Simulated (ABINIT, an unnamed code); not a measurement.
# LiGeN (P6_3mc): bands and cutoff in G0W0 with ABINIT, part 2 of 2

What does each rung of G0W0 on LiGeN (P6_3mc) buy?

ABINIT 10.8.3; PBE and many-body steps on it, plane waves. Known limits of the many-body steps: not at the basis limit; exchange with frozen shells missing; no spin-orbit coupling; coarse k mesh.

So far. Step 3 (Screening, 3×3×1 mesh, 37 bands, screening to 62.6 eV): Local fields lower ε∞ by 8 %. On a Γ-centred mesh this coarse the value itself is usually too large, while a short band sum pulls it down. Step 4 (37 bands, 62.6 eV): The gap on the mesh goes from 2.61 eV to 3.34 eV, a correction of +0.73 eV.

**6. 71 bands, 114.3 eV**

This step: G0W0 on PBE, plane waves, norm-conserving pseudopotentials.

File run.abi:

```
acell 3*1.0 Angstrom
rprim 
  3.012408535488 -0.000000000022 0.000000000000
  -1.506204267725 2.608822318321 0.000000000000
  0.000000000000 0.000000000000 9.419459000000
ntypat 3
znucl 3 32 7
natom 6
typat 1 1 2 2 3 3
xred 
  0.666666666667 0.333333333333 0.743392000000
  0.333333333333 0.666666666667 0.243392000000
  -0.000000000000 -0.000000000000 0.498023000000
  -0.000000000000 -0.000000000000 0.998023000000
  0.333333333333 0.666666666667 0.603223000000
  0.666666666667 0.333333333333 0.103223000000
pp_dirpath "pseudos"
pseudos "Li.upf, Ge.upf, N.upf"
ecut 36
ngkpt 3 3 1
nshiftk 1
shiftk 0 0 0
kptopt 1
chksymbreak 0
istwfk *1
occopt 1
irdwfk 1
optdriver 4
nband 71
gwcalctyp 0
ecutsigx 36
symsigma 1
nkptgw 2
kptgw 
  0.3333333333 0.3333333333 0.0000000000
  0.0000000000 0.0000000000 0.0000000000
bdgw 
  21 24
  18 24
ecuteps 4.2
irdscr 1
ppmodel 1
indata_prefix "in"
outdata_prefix "out"
tmpdata_prefix "tmp"
```

The run is started by

```sh
> OMP_NUM_THREADS=1 mpirun -n 4 abinit run.abi > log
```

Numbers of over 12 decimals in the logs are rounded to 6 here.

Output:

```text
.Version 10.8.3 of ABINIT. v10.8.2 released Aug 2026.

 Symmetries : space group P6_3 m c (#186); Bravais hP (primitive hexag.)
[... echo of the input left out ...]
== DATASET  1 ==================================================================
-   mpi_nproc: 4, omp_nthreads: 1 (-1 if OMP is not activated)

--- !DatasetInfo
iteration_state: {dtset: 1, }
dimensions: {natom: 6, nkpt: 3, mband: 71, nsppol: 1, nspinor: 1, nspden: 1, mpw: 5227, }
cutoff_energies: {ecut:  36.0, pawecutdg:  -1.0, }
electrons: {nelect:   4.40000000E+01, charge:   0.00000000E+00, occopt:   1.00000000E+00, tsmear:   1.00000000E-02, }

 SIGMA: Calculation of the GW corrections

 Based on a program developped by R.W. Godby, V. Olevano, G. Onida, and L. Reining.
 Incorporated in ABINIT by V. Olevano, G.-M. Rignanese, and M. Torrent.
.Using double precision arithmetic ; gwpc =  8

[... cell and pseudopotentials left out ...]
--------------------------------------------------------------------------------

 ==== K-mesh for the wavefunctions ====
 Number of points in the irreducible wedge :     3
[... list of points left out ...]
 Together with 12 symmetry operations and time-reversal symmetry
 yields     9 points in the full Brillouin Zone.

 ==== Q-mesh for screening function ====
 Number of points in the irreducible wedge :     3
[... list of points left out ...]
 Together with 12 symmetry operations and time-reversal symmetry
 yields     9 points in the full Brillouin Zone.

 vcoul_init : cutoff-mode = AUXILIARY_FUNCTION
 q-points for optical limit:   1
     1)      0.000010    0.000020    0.000030
 setmesh: FFT mesh size selected  =    27x   27x  100
          total number of points  =        72900

 Number of electrons calculated from density =   44.0000; Expected =   44.0000
[...]
number of omega for Sigma on real axis              0
 max omega for Sigma on real axis  [eV]           0.00
 zcut for avoiding poles [eV]                     0.10

 EPSILON^-1 parameters (SCR file):
 dimension of the eps^-1 matrix on file            215
 dimension of the eps^-1 matrix used               215
 number of plane-waves for wavefunctions          5227
 number of bands                                    71
 number of q-points in IBZ                           3
 number of frequencies                               2
 number of real frequencies                          1
 number of imag frequencies                          1

 matrix elements of self-energy operator (all in [eV])

 Perturbative Calculation

--- !SelfEnergy_ee
iteration_state: {dtset: 1, }
kpoint     : [   0.333,    0.333,    0.000, ]
spin       : 1
KS_gap     :    2.611
QP_gap     :    3.680
Delta_QP_KS:    1.069
data: !SigmaeeData |
     Band     E0 <VxcDFT>   SigX SigC(E0)      Z dSigC/dE  Sig(E)    E-E0       E
       21   2.661 -12.067 -15.215   2.416   0.789  -0.267 -12.645  -0.578   2.082
       22   3.782 -13.602 -16.551   2.409   0.787  -0.271 -14.026  -0.425   3.358
       23   6.394 -11.545  -7.315  -3.425   0.800  -0.250 -10.901   0.644   7.038
[...]
--- !SelfEnergy_ee
iteration_state: {dtset: 1, }
kpoint     : [   0.000,    0.000,    0.000, ]
spin       : 1
KS_gap     :    2.863
QP_gap     :    3.304
Delta_QP_KS:    0.441
data: !SigmaeeData |
     Band     E0 <VxcDFT>   SigX SigC(E0)      Z dSigC/dE  Sig(E)    E-E0       E
[...]
23   6.507 -12.738  -8.133  -3.921   0.798  -0.253 -12.193   0.546   7.053
       24   7.465 -13.785  -8.696  -4.064   0.792  -0.263 -12.973   0.812   8.277

== END DATASET(S) ==============================================================
================================================================================

 -outvars: echo values of variables after computation  --------
           etotal      0.0000000000E+00
            nband          71
             nkpt           3
          spgroup         186
 [... the other variables as echoed above ...]

 Calculation completed.
```

This step gave:

| Quantity | Value |
| --- | --- |
| G0W0 gap on the points computed | 3.289 eV |
| starting gap on the mesh | 2.611 eV |
| k of the valence top | 0, 0, 0 |
| k of the conduction bottom | 0.3333, 0.3333, 0 |
| Z at the valence top | 0.77 |
| Z at the conduction bottom | 0.8 |
| least direct G0W0 gap on the computed points | 3.304 eV |

Against G0W0 in ABINIT (3×3×1 mesh, 37 bands, screening to 62.6 eV, Godby-Needs plasmon pole), the gap moves by −0.052 eV.

**7. Screening, 3×3×1 mesh, 142 bands, screening to 176.9 eV**

This step: RPA screening on PBE, plane waves, norm-conserving pseudopotentials.

run.abi, as its differences from that of step 6:

```diff
@@ -27,17 +27,8 @@
 irdwfk 1
-optdriver 4
-nband 71
-gwcalctyp 0
-ecutsigx 36
-symsigma 1
-nkptgw 2
-kptgw 
-  0.3333333333 0.3333333333 0.0000000000
-  0.0000000000 0.0000000000 0.0000000000
-bdgw 
-  21 24
-  18 24
-ecuteps 4.2
-irdscr 1
-ppmodel 1
+optdriver 3
+nband 142
+ecuteps 6.5
+inclvkb 2
+awtr 1
+symchi 1
 indata_prefix "in"
```

Output:

```text
.Version 10.8.3 of ABINIT. v10.8.2 released Aug 2026.

 Symmetries : space group P6_3 m c (#186); Bravais hP (primitive hexag.)
[... echo of the input left out ...]
== DATASET  1 ==================================================================
-   mpi_nproc: 4, omp_nthreads: 1 (-1 if OMP is not activated)

--- !DatasetInfo
iteration_state: {dtset: 1, }
dimensions: {natom: 6, nkpt: 3, mband: 142, nsppol: 1, nspinor: 1, nspden: 1, mpw: 5227, }
cutoff_energies: {ecut:  36.0, pawecutdg:  -1.0, }
[...]
--------------------------------------------------------------------------------
[... chi0 elements left out ...]
 For q-point:  0.000010 0.000020 0.000030
  dielectric constant =  11.9161
  dielectric constant without local fields =  13.5495

  Average fulfillment of the sum rule on Im[epsilon] for q-point    1 :     64.56  [%]
[... wings left out ...]
  q-point number  2        q = ( 0.333333, 0.000000, 0.000000) [r.l.u.]
--------------------------------------------------------------------------------
[... chi0 elements left out ...]
  Average fulfillment of the sum rule on Im[epsilon] for q-point    2 :     62.75  [%]

 [... 1 further q-points ...]
```

Numbers from this step:

| Property | Result |
| --- | --- |
| ε∞ with local fields, on this mesh, along the program's q direction | 11.92 |
| the same without local fields | 13.55 |
| plasma frequency | 28.63 eV |
| plane waves in the screening matrix | 411 |

**8. 142 bands, 176.9 eV**

This step: G0W0 on PBE, plane waves, norm-conserving pseudopotentials.

run.abi, as its differences from that of step 7:

```diff
@@ -27,8 +27,17 @@
 irdwfk 1
-optdriver 3
+optdriver 4
 nband 142
+gwcalctyp 0
+ecutsigx 36
+symsigma 1
+nkptgw 2
+kptgw 
+  0.3333333333 0.3333333333 0.0000000000
+  0.0000000000 0.0000000000 0.0000000000
+bdgw 
+  21 24
+  18 24
 ecuteps 6.5
-inclvkb 2
-awtr 1
-symchi 1
+irdscr 1
+ppmodel 1
 indata_prefix "in"
```

Output:

```text
.Version 10.8.3 of ABINIT. v10.8.2 released Aug 2026.

 Symmetries : space group P6_3 m c (#186); Bravais hP (primitive hexag.)
[... echo of the input left out ...]
== DATASET  1 ==================================================================
-   mpi_nproc: 4, omp_nthreads: 1 (-1 if OMP is not activated)

--- !DatasetInfo
iteration_state: {dtset: 1, }
dimensions: {natom: 6, nkpt: 3, mband: 142, nsppol: 1, nspinor: 1, nspden: 1, mpw: 5227, }
cutoff_energies: {ecut:  36.0, pawecutdg:  -1.0, }
[...]
Band     E0 <VxcDFT>   SigX SigC(E0)      Z dSigC/dE  Sig(E)    E-E0       E
[...]
23   6.507 -12.738  -8.133  -4.296   0.796  -0.256 -12.492   0.246   6.753
       24   7.465 -13.785  -8.696  -4.511   0.789  -0.268 -13.329   0.456   7.921

== END DATASET(S) ==============================================================
================================================================================

 -outvars: echo values of variables after computation  --------
           etotal      0.0000000000E+00
            nband         142
             nkpt           3
          spgroup         186
 [... the other variables as echoed above ...]

 Calculation completed.
```

This step gave:

```
G0W0 gap on the points computed              : 3.295 eV
starting gap on the mesh                     : 2.611 eV
k of the valence top                         : 0, 0, 0
k of the conduction bottom                   : 0.3333, 0.3333, 0
least direct G0W0 gap on the computed points : 3.313 eV
```

Against G0W0 in ABINIT (3×3×1 mesh, 71 bands, screening to 114.3 eV, Godby-Needs plasmon pole), the gap moves by +0.006 eV.

**9. Side by side**

```csv
run,mesh,bands,screening cutoff (eV),DFT gap (eV),gap on the mesh (eV),direct (eV),ε∞ used
"37 bands, 62.6 eV",3×3×1,37,62.6,2.611,3.341,3.341,12.30
"71 bands, 114.3 eV",3×3×1,71,114.3,2.611,3.289,3.304,11.97
"142 bands, 176.9 eV",3×3×1,142,176.9,2.611,3.295,3.313,11.92
```

**10. Outcome**

| Property | Result |
| --- | --- |
| 37 bands, 62.6 eV | 3.341 eV |
| 71 bands, 114.3 eV | 3.289 eV |
| 142 bands, 176.9 eV | 3.295 eV |
| known limits | not at the basis limit; exchange with frozen shells missing; no spin-orbit coupling; coarse k mesh |

**Reading.** From the first rung to the last the gap moves by −0.05 eV. The gap turns back along the series, so no limit is drawn from it. In the G0W0 runs levels were corrected at 2 k points alone, so a gap called «on the mesh» is the least over those, and an edge elsewhere would be missed. A denser mesh or path gives a starting gap of 1.45 eV: the GW mesh misses a band edge, so its gaps are not the fundamental one. The 3×3×1 mesh is coarse for this cell, which bears on the long-range parts of exchange and screening. The norm-conserving file of at least one element keeps a d shell over frozen s and p shells of the same row. Exchange with those shells is missing from the self-energy, an error of 0.3 to 0.9 eV in cases checked, whose sign depends on which edge lies on those atoms. The many-body steps are scalar-relativistic: spin-orbit coupling is not in them.

[Paths, hosts, dates, memory and timing lines, banners, echoed tables and standing remarks are left out of the program output.]

[Logs are printed without paths, hosts, clocks, repeated set-up lines and the standing remarks that a program may print on its own settings, such as how far it seeks lower states.]

[Runs of the session that timed out or met a known fault of the program may be left out.]

[Hosts, paths, dates, database ids (printed as entryN), source tags and the programs' standing remarks are cut or masked in the printed files.]

[G0W0 gaps are taken among the corrected bands and points alone; a level outside them can change the order at an edge.]

[Where the unnamed code stands beside ABINIT at settings called matched, ABINIT's density can come from a denser mesh and the files from another edition; pairs whose starting gaps differed by over 0.03 eV were left out, so agreement reads better than it is.]
